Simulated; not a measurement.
# Calculated records

### SmCu (P4/mmm): from the cell to its phonons

The structure is tetragonal, space group P4/mmm (No. 123). Conventional cell: a = 3.407 Å, b = 3.407 Å, c = 3.507 Å, α = 90.00°, β = 90.00°, γ = 90.00°. Sm has 8 Cu at 2.98 Å nearest. Nearest to Cu lie 8 Sm at 2.98 Å. Farther neighbours are not listed.

```xyz
4
Lattice="3.4067 0.0000 0.0000 0.0000 3.4067 0.0000 0.0000 0.0000 7.0141" Properties=species:S:1:pos:R:3 pbc="T T T"
Sm    1.7033    1.7033    1.7535
Sm    1.7033    1.7033    5.2606
Cu    0.0000    0.0000    0.0000
Cu    0.0000    0.0000    3.5070
```

- method: DFT LDA, scalar-relativistic, plane waves, PAW
- program: unnamed code
- settings: cutoff 420 eV, 12×12×6 k-mesh, Gaussian occupations, smearing width 0.15 eV, collinear spin, starting moments 6.14 -6.14 0 0 μB
- cost: 1 run, 7.3 min in all on 8 threads of Arm Neoverse N1, shared host (the runs of this entry)
- notes: In doubt: a part-filled 4f shell, where there is one, can sit in one of many states, so energies may not be the lowest and differences between runs may mislead; derivatives with an open 4f shell can jump between states, which bears on forces and vibrations. The run is spin-polarised, with a total moment of 0.00 μB a cell (absolute 11.73). The program’s warnings: given moment on shells and unstable at wavevector. The magnetic order is imposed (antiferromagnetic, q = (0, 0, 0.5), in the reciprocal basis of the primitive cell) and the runs use its cell of 4 atoms, a multiple of the chemical cell, so that Γ here also holds zone-boundary modes of the chemical cell; it can lower the symmetry of the database entry. The magnetic state is the one that the run reached from its starting moments; a lower one was not ruled out. With no gap, or one that is small against the smearing, the frequencies hang on the k mesh and the smearing, most of all near Kohn anomalies. The 4f shell is treated without a U, so valence and screening may be off. Spin-orbit coupling is left out, which can matter for the heavy elements here. These are harmonic frequencies at zero temperature: anharmonic shifts, linewidths and thermal expansion are left out.
- space group (within 0.01 Å): P4/mmm
- volume per atom: 20.4 Å³
- electronic character: no gap on this mesh
- imaginary modes at Γ (the only wavevector solved): none
- net magnetic moment of the cell as run: 0 μB

No mode at the zone centre of the cell as run is imaginary. The optical modes at Γ span 68 to 141 cm⁻¹.

[Logs are printed without paths, hosts, clocks, repeated set-up lines and the standing remarks that a program may print on its own settings, such as how far it seeks lower states.]

[Hosts, paths, dates, database ids (printed as entryN), source tags and the programs' standing remarks are cut or masked in the printed files.]
